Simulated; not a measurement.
# Self-trapping of an added hole in Al2O3 (R-3c)

Question: is an added hole in Al2O3 (R-3c) a free carrier or a small polaron? The trial puts it on one O atom. The model is a cell of 80 host atoms; several levels of theory are compared, with their cost.

Main program and level: unnamed code; plane-wave PAW DFT, PBE+U; relaxation of all atoms of a supercell at fixed charge in a uniform background; PAW set soft_1.

## Step 1: The starting structure

The cell holds 80 atoms: 32 Al and 48 O. Cell: a = 10.361 Å, b = 10.361 Å, c = 10.361 Å, α = 55.3°, β = 55.3°, γ = 55.3°. It derives from Al2O3 (space group R-3c). Nearest the centre at fractional (0.625, 0.278, 0.472): O49 at 0.00 Å, Al2 at 2.12 Å, Al41 at 2.12 Å, Al53 at 2.24 Å, Al54 at 2.24 Å, O16 at 2.55 Å, O80 at 2.55 Å, O18 at 2.65 Å. The cell carries charge +1.

Known beforehand: the electronic dielectric constant, (3.29, 3.29, 3.26), and the static one, (9.66, 9.66, 11.75), from a response run on this crystal (DFPT, PBEsol) at that run's own cell.

The cell's shortest repeat is 9.6 Å.

The centre named in tables marks the trial (one O atom), and distances without another origin count from it. The distances above are those of the displaced start.

## Step 2: Relaxation with the hole, PBE+U (4 eV)

A Hubbard term on the orbitals that would hold the carrier penalises fractional filling; its size is not known beforehand, so several values are tried from the same distorted start. U acts on O p 4.0 eV, through orthogonalised atomic orbitals. A carrier doesn't trap itself from the perfect lattice, where equivalent sites compete, so the atoms around the trial site start displaced and the spin starts there. The total moment is locked to that of one carrier.

qp1_M1_trap.U4relax/input.yaml

```yaml
crystal:
  lattice:
    - [4.80788353, 2.77583285, 8.7484142]
    - [-4.80788353, 2.77583285, 8.7484142]
    - [0.0, -5.5516657, 8.7484142]
  atoms:
    - { symbol: Al, position: [0.323944, 0.323944, 0.323944] }
    - { symbol: Al, position: [0.399564, 0.445738, 0.419949] }
    - { symbol: Al, position: [0.073944, 0.073944, 0.073944] }
    - { symbol: Al, position: [0.176056, 0.176056, 0.176056] }
    - { symbol: O, position: [0.221925, 0.028075, 0.375] }
    - { symbol: O, position: [0.471925, 0.125, 0.278075] }
    - { symbol: O, position: [0.028075, 0.375, 0.221925] }
    - { symbol: O, position: [0.375, 0.221925, 0.028075] }
    - { symbol: O, position: [0.125, 0.278075, 0.471925] }
    - { symbol: O, position: [0.278075, 0.471925, 0.125] }
    - { symbol: Al, position: [0.323944, 0.323944, 0.823944] }
    - { symbol: Al, position: [0.426056, 0.426056, 0.926056] }
    - { symbol: Al, position: [0.073944, 0.073944, 0.573944] }
    - { symbol: Al, position: [0.176056, 0.176056, 0.676056] }
    - { symbol: O, position: [0.221925, 0.028075, 0.875] }
    - { symbol: O, position: [0.471925, 0.125, 0.778075] }
    - { symbol: O, position: [0.028075, 0.375, 0.721925] }
    - { symbol: O, position: [0.375, 0.221925, 0.528075] }
    - { symbol: O, position: [0.125, 0.278075, 0.971925] }
    - { symbol: O, position: [0.278075, 0.471925, 0.625] }
    - { symbol: Al, position: [0.323944, 0.823944, 0.323944] }
    - { symbol: Al, position: [0.426056, 0.926056, 0.426056] }
    - { symbol: Al, position: [0.073944, 0.573944, 0.073944] }
    - { symbol: Al, position: [0.176056, 0.676056, 0.176056] }
    - { symbol: O, position: [0.221925, 0.528075, 0.375] }
    - { symbol: O, position: [0.471925, 0.625, 0.278075] }
    - { symbol: O, position: [0.028075, 0.875, 0.221925] }
    - { symbol: O, position: [0.375, 0.721925, 0.028075] }
    - { symbol: O, position: [0.125, 0.778075, 0.471925] }
    - { symbol: O, position: [0.278075, 0.971925, 0.125] }
    - { symbol: Al, position: [0.323944, 0.823944, 0.823944] }
    - { symbol: Al, position: [0.426056, 0.926056, 0.926056] }
    - { symbol: Al, position: [0.073944, 0.573944, 0.573944] }
    - { symbol: Al, position: [0.176056, 0.676056, 0.676056] }
    - { symbol: O, position: [0.221925, 0.528075, 0.875] }
    - { symbol: O, position: [0.471925, 0.625, 0.778075] }
    - { symbol: O, position: [0.028075, 0.875, 0.721925] }
    - { symbol: O, position: [0.375, 0.721925, 0.528075] }
    - { symbol: O, position: [0.125, 0.778075, 0.971925] }
    - { symbol: O, position: [0.278075, 0.971925, 0.625] }
    - { symbol: Al, position: [0.850449, 0.330066, 0.304233] }
    - { symbol: Al, position: [0.926056, 0.426056, 0.426056] }
    - { symbol: Al, position: [0.573944, 0.073944, 0.073944] }
    - { symbol: Al, position: [0.676056, 0.176056, 0.176056] }
    - { symbol: O, position: [0.721925, 0.028075, 0.375] }
    - { symbol: O, position: [0.971925, 0.125, 0.278075] }
    - { symbol: O, position: [0.528075, 0.375, 0.221925] }
    - { symbol: O, position: [0.875, 0.221925, 0.028075] }
    - { symbol: O, position: [0.625, 0.278075, 0.471925], spin: 1.0 }
    - { symbol: O, position: [0.778075, 0.471925, 0.125] }
    - { symbol: Al, position: [0.823944, 0.323944, 0.823944] }
    - { symbol: Al, position: [0.926056, 0.426056, 0.926056] }
    - { symbol: Al, position: [0.567504, 0.048368, 0.586756] }
    - { symbol: Al, position: [0.682418, 0.163283, 0.701671] }
    - { symbol: O, position: [0.721925, 0.028075, 0.875] }
    - { symbol: O, position: [0.971925, 0.125, 0.778075] }
    - { symbol: O, position: [0.528075, 0.375, 0.721925] }
    - { symbol: O, position: [0.875, 0.221925, 0.528075] }
    - { symbol: O, position: [0.625, 0.278075, 0.971925] }
    - { symbol: O, position: [0.778075, 0.471925, 0.625] }
    - { symbol: Al, position: [0.823944, 0.823944, 0.323944] }
    - { symbol: Al, position: [0.926056, 0.926056, 0.426056] }
    - { symbol: Al, position: [0.573944, 0.573944, 0.073944] }
    - { symbol: Al, position: [0.676056, 0.676056, 0.176056] }
    - { symbol: O, position: [0.721925, 0.528075, 0.375] }
    - { symbol: O, position: [0.971925, 0.625, 0.278075] }
    - { symbol: O, position: [0.528075, 0.875, 0.221925] }
    - { symbol: O, position: [0.875, 0.721925, 0.028075] }
    - { symbol: O, position: [0.625, 0.778075, 0.471925] }
    - { symbol: O, position: [0.778075, 0.971925, 0.125] }
    - { symbol: Al, position: [0.823944, 0.823944, 0.823944] }
    - { symbol: Al, position: [0.926056, 0.926056, 0.926056] }
    - { symbol: Al, position: [0.573944, 0.573944, 0.573944] }
    - { symbol: Al, position: [0.676056, 0.676056, 0.676056] }
    - { symbol: O, position: [0.721925, 0.528075, 0.875] }
    - { symbol: O, position: [0.971925, 0.625, 0.778075] }
    - { symbol: O, position: [0.528075, 0.875, 0.721925] }
    - { symbol: O, position: [0.875, 0.721925, 0.528075] }
    - { symbol: O, position: [0.625, 0.778075, 0.971925] }
    - { symbol: O, position: [0.778075, 0.971925, 0.625] }
  host:
    repeats: [2, 2, 2]
    atoms:
      - { symbol: Al, position: [0.647888, 0.647888, 0.647888] }
      - { symbol: Al, position: [0.852112, 0.852112, 0.852112] }
      # ... 8 more atoms of the perfect host
total_charge: 1
basis:
  ecutwfc: 420
  xc_grid: 2
hamiltonian:
  xc: pbe
  hubbard:
    sites: [{ species: O, l: p, u_eff: 4.0 }]
    projectors: ortho-atomic
  pseudopotentials: { kind: paw, paw: { folder: soft_1 } }
kpoints:
  mp_grid: { grid: [1, 1, 1] }
magnetization:
  spin_polarized: true
  initial_magnetization: 1
  spin_locking: { lock_magnetization: hard }
scf:
  occupations: { method: fixed }
  max_iter: 60
output:
  forces: true
  charged_corrections:
    epsilon: [3.29, 3.29, 3.26]
    static_epsilon: [9.66, 9.66, 11.75]
    defect_position: [0.625, 0.278075, 0.471925]
relax:
  f_tol: 0.02
  max_steps: 60
  random_displacement: { amplitude: 0.02, seed: 6790 }
checkpoint:
  write: "../qp1_M1_trap.U4relax.run"
  compress: false
  write_wavefunctions: true
  write_every: 100000
```

The run is started by

```sh
$ dft run input.yaml --threads 4 --pin off --max-ram 9420MiB --backend cpu --events-out ev --progress --plain --runs-dir out
```

Numbers of over 12 decimals in the logs are rounded to 6 here.

What it wrote:

```text
[... repeated set-up lines and file paths are left out, and long positions are rounded to six places ...]
Engine: dft, aarch64-unknown-linux-gnu
Pseudopotentials: kind: paw
Pseudopotential: Al, paw, valence charge 3, recommended cutoff 420 eV (normal), soft_1/Al.paw
Pseudopotential: O, paw, valence charge 6, recommended cutoff 420 eV (normal), soft_1/O.paw
Functional definition: PBE
  parameter kappa = 0.804
  parameter beta = 0.066725
  exchange = pbe_x(kappa = kappa, mu = beta*pi^2/3)
  correlation = pbe_c(beta = beta)
Crystal: 80 atoms, lattice volume = 700.532 Å³
Basis set: ecut = 420 eV, 13721 PW (Γ), exchange–correlation on 144×144×144 points (8 copies of the dense FFT grid, shifted against one another)
Bands: 272, of which v1, the nominal top of the filled ones, is band 192 counted from 1 (191 counted from 0)
Symmetry: 1 space group operations
k-points: 1
Non-local potential: Al, projectors of the file, l = 0: 2, l = 1: 2, l = 2: 1
Non-local potential: O, projectors of the file, l = 0: 2, l = 1: 2, l = 2: 1
PAW form: soft (Blöchl's): semilocal exchange-correlation on the pseudo side does not see the compensation charge
PAW one-centre angular grid: Al, 110 points (default); XC on 64 Gauss nodes
PAW one-centre angular grid: O, 110 points (default); XC on 64 Gauss nodes
Initial density: superposition of atomic densities (chi_scale 0.1, normalization cell, long waves kept (reshape's long-wave potential 0.07 eV rms))
Starting moments: Σ|m| = 1 μB on 1 of 80 sites
Initial wavefunctions: pseudopotential atomic-orbital guess
Functional: x = pbe(κ = 0.804, μ = 0.219515), c = pbe(β = 0.066725)
SCF iter   1: F=—  HF=-44509.382326 eV  |F-HF|=—  |Δ(HF+E_count)|=         —  Δρ=7.37e-2 (↑7.25e-2 ↓7.37e-2)  dr2=1.38e2  dr2_m=3.54e-1  M=1.000 μB ∫|m|=1.113 μB  β_m=0.30  ethr=3.10e-3  ⟨swp⟩=5.0  Hψ=1650  notcnv=0  defer=154
preconditioner: auto → Resta (q_TF=auto, 2.467 Å⁻¹)  ε∞=3.2  [insulator: Δε(μ)=0.522 eV  Ē_g=18.576 eV  n_scr=174 (ndim 8)  ℏωp=27.5 eV  f_vac=0.000  ε∞_Penn≈3.2]
spin=Collinear: Resta preconditioning applied to the charge; magnetization (m = ρ↑ − ρ↓) channel mixes plain (no charge-response kernel on spin).
SCF iter   2: F=—  HF=-44493.703480 eV  |F-HF|=—  |Δ(HF+E_count)|=    1.57e1  Δρ=3.61e-2 (↑3.49e-2 ↓3.61e-2)  dr2=3.60e1  dr2_m=1.94e-1  M=1.000 μB ∫|m|=1.093 μB  β_m=0.46  ethr=3.10e-3  ⟨swp⟩=2.5  Hψ=951  notcnv=0  defer=156
SCF iter   3: F=—  HF=-44494.710506 eV  |F-HF|=—  |Δ(HF+E_count)|=    1.01e0  Δρ=1.30e-2 (↑1.24e-2 ↓1.30e-2)  dr2=2.56e0  dr2_m=3.19e-2  M=1.000 μB ∫|m|=1.183 μB  β_m=0.66  ethr=3.10e-3  ⟨swp⟩=2.5  Hψ=864  notcnv=0  defer=156
SCF iter   4: F=—  HF=-44495.511255 eV  |F-HF|=—  |Δ(HF+E_count)|=   8.01e-1  Δρ=2.31e-3 (↑2.31e-3 ↓2.26e-3)  dr2=7.01e-2  dr2_m=5.89e-4  M=1.000 μB ∫|m|=1.119 μB  β_m=0.74  ethr=6.70e-4  ⟨swp⟩=3.0  Hψ=947  notcnv=0  defer=157
SCF iter   5: F=—  HF=-44495.544412 eV  |F-HF|=—  |Δ(HF+E_count)|=   3.32e-2  Δρ=8.41e-4 (↑8.41e-4 ↓6.81e-4)  dr2=1.01e-2  dr2_m=1.43e-4  M=1.000 μB ∫|m|=1.095 μB  β_m=0.73  ethr=1.83e-5  ⟨swp⟩=3.0  Hψ=771  notcnv=0  defer=157
SCF iter   6: F=—  HF=-44495.548515 eV  |F-HF|=—  |Δ(HF+E_count)|=   4.10e-3  Δρ=2.03e-4 (↑1.59e-4 ↓2.03e-4)  dr2=5.58e-4  dr2_m=2.11e-5  M=1.000 μB ∫|m|=1.085 μB  β_m=0.83  ethr=2.63e-6  ⟨swp⟩=2.5  Hψ=778  notcnv=0  defer=157
SCF iter   7: F=—  HF=-44495.549634 eV  |F-HF|=—  |Δ(HF+E_count)|=   1.12e-3  Δρ=9.37e-5 (↑6.08e-5 ↓9.37e-5)  dr2=1.01e-4  dr2_m=8.65e-6  M=1.000 μB ∫|m|=1.082 μB  β_m=0.92  ethr=1.46e-7  ⟨swp⟩=2.0  Hψ=929  notcnv=0  defer=157
SCF iter   8: F=—  HF=-44495.549742 eV  |F-HF|=—  |Δ(HF+E_count)|=   1.08e-4  Δρ=7.04e-5 (↑5.00e-5 ↓7.04e-5)  dr2=4.82e-5  dr2_m=5.48e-6  M=1.000 μB ∫|m|=1.082 μB  β_m=0.89  ethr=2.63e-8  ⟨swp⟩=2.0  Hψ=775  notcnv=0  defer=157
iter 9 did not close the SCF: its close was put off for a magnetic moment that had not settled (scf_convergence_deferred on its scf_iter line)
SCF iter   9: F=-44495.549771 eV  HF=-44495.549764 eV  |F-HF|=7.25e-6  |Δ(HF+E_count)|=   2.23e-5  Δρ=4.23e-5 (↑9.60e-6 ↓4.23e-5)  dr2=5.15e-6  dr2_m=3.27e-6  M=1.000 μB ∫|m|=1.082 μB  β_m=0.95  ethr=2.61e-9  ⟨swp⟩=2.0  Hψ=1695  notcnv=0
iter 10 did not close the SCF: its close was put off for a magnetic moment that had not settled (scf_convergence_deferred on its scf_iter line)
SCF iter  10: F=-44495.549798 eV  HF=-44495.549798 eV  |F-HF|=7.32e-7  |Δ(HF+E_count)|=   3.42e-5  Δρ=2.46e-5 (↑1.42e-5 ↓2.46e-5)  dr2=4.78e-6  dr2_m=7.55e-7  M=1.000 μB ∫|m|=1.082 μB  β_m=0.97  ethr=1.34e-9  ⟨swp⟩=1.0  Hψ=1612  notcnv=0
SCF iter  11: F=-44495.549805 eV  HF=-44495.549807 eV  |F-HF|=2.36e-6  |Δ(HF+E_count)|=   8.76e-6  Δρ=1.65e-5 (↑1.42e-5 ↓1.65e-5)  dr2=3.88e-6  dr2_m=1.48e-7  M=1.000 μB ∫|m|=1.082 μB  ethr=1.25e-9  ⟨swp⟩=2.0  Hψ=1453  notcnv=0
SCF 1 converged in 11 iterations: F = -44495.549805 eV  dr2 = 3.88e-6
  greatest PAW one-centre occupation: 0.875 electrons in one spin orbital (limit 2), on the O atom at site 48 (counted from 0), in its partial waves of l = 0
relax step   1: F+E_penalty+E_count = -44495.54980469 eV  Δ(F+E_penalty+E_count) = +0.000e0 eV  max|allowed force component| = 3.572e0 eV/Å  Δτ_max = 0.0000 Å  (11 SCF iters, dr2 threshold 1.00e-5 eV, accepted)
[...]
relax step   7: F+E_penalty+E_count = -44497.23962659 eV  Δ(F+E_penalty+E_count) = -7.374e-2 eV  max|allowed force component| = 1.405e-1 eV/Å  Δτ_max = 0.0439 Å  (11 SCF iters, accepted)
relax step   8: F+E_penalty+E_count = -44497.24743769 eV  Δ(F+E_penalty+E_count) = -7.811e-3 eV  max|allowed force component| = 1.220e-1 eV/Å  Δτ_max = 0.0203 Å  (8 SCF iters, dr2 threshold 1.36e-6 eV, accepted)
relax step   9: F+E_penalty+E_count = -44497.25081112 eV  Δ(F+E_penalty+E_count) = -3.373e-3 eV  max|allowed force component| = 6.651e-2 eV/Å  Δτ_max = 0.0064 Å  (7 SCF iters, dr2 threshold 1.03e-6 eV, accepted)
relax step  10: F+E_penalty+E_count = -44497.04039343 eV  Δ(F+E_penalty+E_count) = +2.104e-1 eV  max|allowed force component| = 5.813e-1 eV/Å  Δτ_max = 0.0864 Å  (14 SCF iters, dr2 threshold 1.31e-6 eV, rejected (line search))
relax step  11: F+E_penalty+E_count = -44497.25243475 eV  Δ(F+E_penalty+E_count) = -1.624e-3 eV  max|allowed force component| = 2.860e-2 eV/Å  Δτ_max = 0.0106 Å  (13 SCF iters, accepted)
[...]
relax step  12: F+E_penalty+E_count = -44497.25262266 eV  Δ(F+E_penalty+E_count) = -1.879e-4 eV  max|allowed force component| = 1.083e-2 eV/Å  Δτ_max = 0.0023 Å  (8 SCF iters, accepted)
NSCF: frozen V_eff on 1 k-points
the band table was solved once a step of the walk had ended and its energy, with any forces and stress, was formed, with the checks that follow a solve (2260 applications of the Hamiltonian). They found nothing against the state; [...]
SCF converged after 8 iterations
Stability checked in part: among states of this total moment the steps that led to this state did not find it unstable. No probe was made; neither looks for a lower state of another moment (fixed_total_moment; see scf.lower_state_search)
Magnetization: 1.0000 μB (192.0000 up, 191.0000 down)
Absolute magnetization: 1.0999 μB (∫|ρ↑−ρ↓|, with the PAW one-centre terms)
Spin contamination: 0.0035 ħ² per cell (⟨S²⟩ above its minimum at these occupations)
Per-site moments (μB) at R_I (Å): [(-6.38983473074421e-5, 0.764342), (-0.00198497, 0.764432), (-3.150813952853672e-5, 0.769779), [... 77 left out ...]
Free energy (F): -44497.252623 eV
Harris-Foulkes:  -44497.252623 eV  (|F-HF|=2.01e-9)
Internal energy: -44497.252623 eV  (E = F + TS)
E sigma→0 (E₀):  -44497.252623 eV
Fermi energy:    6.269073 (↑ 6.269073, ↓ 6.268482) eV
--- Per-component energies (eV) ---
  E_band       = 151.076752
  E_kinetic    = 9129.615381
  E_local      = -16085.972615  (includes V_loc(G=0)·N_el)
  E_nonlocal   = 2815.223029
  E_hartree    = 6168.568049
  E_xc         = -4715.723754
  E_vxc        = -5419.939337  (∫ρ·V_xc dr)
  E_hubbard    = 63.739220  (on-site DFT+U / exact-exchange correction)
  E_vhub       = -373.753533  (the Hubbard potential's part of the band-sum identity)
  E_paw        = -22877.651111  (= ΣΔE_a)
  E_vpaw       = -2251.273038  (= ΣTr[D̂ρ^β])
  E_aug_tail   = 0.038721  (compensation charges beyond the density's cutoff)
  E_ewald      = -18995.089544
  E_smearing   = -0.000000  (= −TS)
  E_closure    = -0.000000  (closes the sum)
  E_deformation_potential = 18.139510  (in the stress; not in F)
  Σ components = -44497.252623   (vs F -44497.252623, Δ=0.00e0)
--- Forces (eV/Å), atoms counted from 1 ---
  atom   1  Al    -0.00564207    -0.00505051     0.00320755
  atom   2  Al     0.00196263    -0.00287954     0.00612692
  [... 13 atoms left out ...]
  atom  16  O     -0.00394059     0.00126746     0.00709807
  [... 1 atom left out ...]
  atom  18  O     -0.00152886     0.00497064     0.00143002
  [... 22 atoms left out ...]
  atom  41  Al     0.00668561    -0.00739155    -0.00466524
  [... 7 atoms left out ...]
  atom  49  O      0.00249511    -0.00506685    -0.00304169
  [... 3 atoms left out ...]
  atom  53  Al    -0.00103877     0.00622636     0.00846622
  atom  54  Al    -0.00166927     0.00082058     0.00596186
  [... 3 atoms left out ...]
  atom  58  O     -0.00082200    -0.00575467    -0.00219945
  [... 6 atoms left out ...]
  atom  65  O     -0.00615337    -0.00181707     0.00288001
  [... 14 atoms left out ...]
  atom  80  O      0.00181923     0.00074903    -0.00224469
  max |Σ_I F_I| component: 2.29e-5 eV/Å
--- Charged-cell corrections in eV (Makov–Payne, q = +1.000 e, ε = [9.660, 9.660, 11.750]) ---
  F (periodic)     = -44497.252623  (uncorrected; the corrections below are reported, never added to it)
  E_corr1          = +0.227064  (monopole, q²α_M/2ε̄L, of the cell on which ε is isotropic)
  F Makov-Payne    = -44497.025559  (F + E_corr1; no measured alignment; for a localised charge, not one spread in a band: unchecked)
  no potential alignment in this run, which stands beside a crystal: run the host's input off dft write-host-input, and read the two finished runs by dft place-levels (neither reads a slab, a wire or a sheet, whose cell leaves a vacuum)
--- Band table (eV) ---
  k-point 0 ↑: bands = ["-11.7011", "-11.1552", "-10.4311", "-10.3589", [... 264 left out ...] "20.1416", "20.2052", "20.2473", "20.2834"]
  k-point 0 ↓: bands = ["-11.3703", "-10.5150", "-10.4221", "-10.3493", [... 264 left out ...] "20.1456", "20.2149", "20.2541", "20.2936"]
Occupation matrices written to <dir>
--- Relaxed structure (12 steps of the walk, 9 accepted, 0 SCFs on fresh bases) ---
  F+E_penalty+E_count = -44497.25262266 eV   max|allowed force component| = 1.083e-2 eV/Å
  atoms:
    - { symbol: Al, position: [0.322679, 0.321636, 0.323215] }
    - { symbol: Al, position: [0.412048, 0.437220, 0.420166] }
    [... 13 atoms left out ...]
    - { symbol: O, position: [0.474676, 0.124240, 0.773820] }
    [... 1 atom left out ...]
    - { symbol: O, position: [0.375397, 0.222181, 0.528705] }
    [... 22 atoms left out ...]
    - { symbol: Al, position: [0.838246, 0.329913, 0.312567] }
    [... 7 atoms left out ...]
    - { symbol: O, position: [0.625185, 0.296545, 0.453792] }
    [... 3 atoms left out ...]
    - { symbol: Al, position: [0.566129, 0.062990, 0.584655] }
    - { symbol: Al, position: [0.683971, 0.165492, 0.686689] }
    [... 3 atoms left out ...]
    - { symbol: O, position: [0.874988, 0.221338, 0.527738] }
    [... 6 atoms left out ...]
    - { symbol: O, position: [0.723327, 0.527335, 0.373513] }
    [... 14 atoms left out ...]
    - { symbol: O, position: [0.775472, 0.976197, 0.625685] }
```

Elapsed: 2.8 min, on 4 threads of Arm Neoverse V1, shared host; peak memory 1.4 GiB.

Relaxation path:

| step | energy less that of the first step (eV) | largest force component (eV/Å) |
| --- | --- | --- |
| 1 | 0.0000 | 3.5716 |
| 2 | -0.9970 | 1.8452 |
| 3 | -1.2889 | 0.9473 |
| 4 | -1.2695 | 1.6330 |
| 5 | -1.6161 | 0.5353 |
| 6 | -1.5872 | 0.7986 |
| 7 | -1.6898 | 0.1405 |
| 8 | -1.6976 | 0.1220 |
| 9 | -1.7010 | 0.0665 |
| 10 | -1.4906 | 0.5813 |
| 11 | -1.7026 | 0.0286 |
| 12 | -1.7028 | 0.0108 |

Relaxation steps 4, 6, 10 were tried and not accepted.

The atoms that moved most (Å, from the sites as typed, ahead of the random displacement):

| atom | dx | dy | dz | length |
| --- | --- | --- | --- | --- |
| O49 | -0.088 | 0.151 | 0.004 | 0.174 |
| Al54 | -0.003 | 0.092 | -0.099 | 0.135 |
| Al53 | -0.077 | 0.047 | 0.097 | 0.132 |
| Al2 | 0.101 | 0.008 | 0.036 | 0.108 |
| Al41 | -0.058 | -0.082 | -0.036 | 0.107 |
| O45 | -0.069 | -0.017 | 0.074 | 0.103 |
| O57 | 0.048 | 0.051 | -0.073 | 0.101 |
| O77 | 0.019 | -0.040 | -0.029 | 0.054 |

The moves above count from the input, in which the atoms at the trial site were already displaced.

The atoms nearest to the centre after the run:

| atom | distance (Å) |
| --- | --- |
| O49 | 0.176 |
| Al2 | 2.018 |
| Al41 | 2.021 |
| Al54 | 2.113 |
| Al53 | 2.116 |
| O16 | 2.520 |
| O80 | 2.521 |
| O18 | 2.637 |
| O58 | 2.641 |
| O45 | 2.651 |
| O57 | 2.653 |

Largest moments: 0.70 μB on O49, 0.04 μB on O45 and 0.04 μB on O57. The sizes of the moments in the atoms' spheres add to about 0.9 μB, shared by 1.6 atoms in effect, 97 % of it within 3.2 Å of the largest: the carrier is localised at or next to the trial site.

## Step 3: The states that it is compared with

Its energy has a meaning only beside the cell without the carrier and the carrier left in the undistorted cell, under the same functional.

Times on 4 threads of Arm Neoverse V1, shared host:

| charge | start | kind | largest moment on one atom (μB) | time |
| --- | --- | --- | --- | --- |
| 0 | ideal sites | relaxation | - | 20 s |
| +1 | the relaxed neutral cell | single point | 0.02 | 16 s |

Distances from O49, which holds the largest moment, without and with the hole:

| atom | without (Å) | with (Å) | change (Å) |
| --- | --- | --- | --- |
| Al41 | 1.87 | 1.94 | 0.07 |
| Al2 | 1.87 | 1.94 | 0.07 |
| Al54 | 1.99 | 2.24 | 0.25 |
| Al53 | 1.99 | 2.25 | 0.26 |

Among the unlike neighbours of O49, the distance changes most, or as much as any, to Al53, from 1.99 to 2.25 Å.

[end of part 1 of 3]

[Logs are printed without paths, hosts, clocks, repeated set-up lines and the standing remarks that a program may print on its own settings, such as how far it seeks lower states.]

[Hosts, paths, dates, database ids (printed as entryN), source tags and the programs' standing remarks are cut or masked in the printed files.]

[For some hosts the program warned that the k-mesh of the response run may be too coarse for force constants and the static dielectric constant; such warnings are not shown here.]
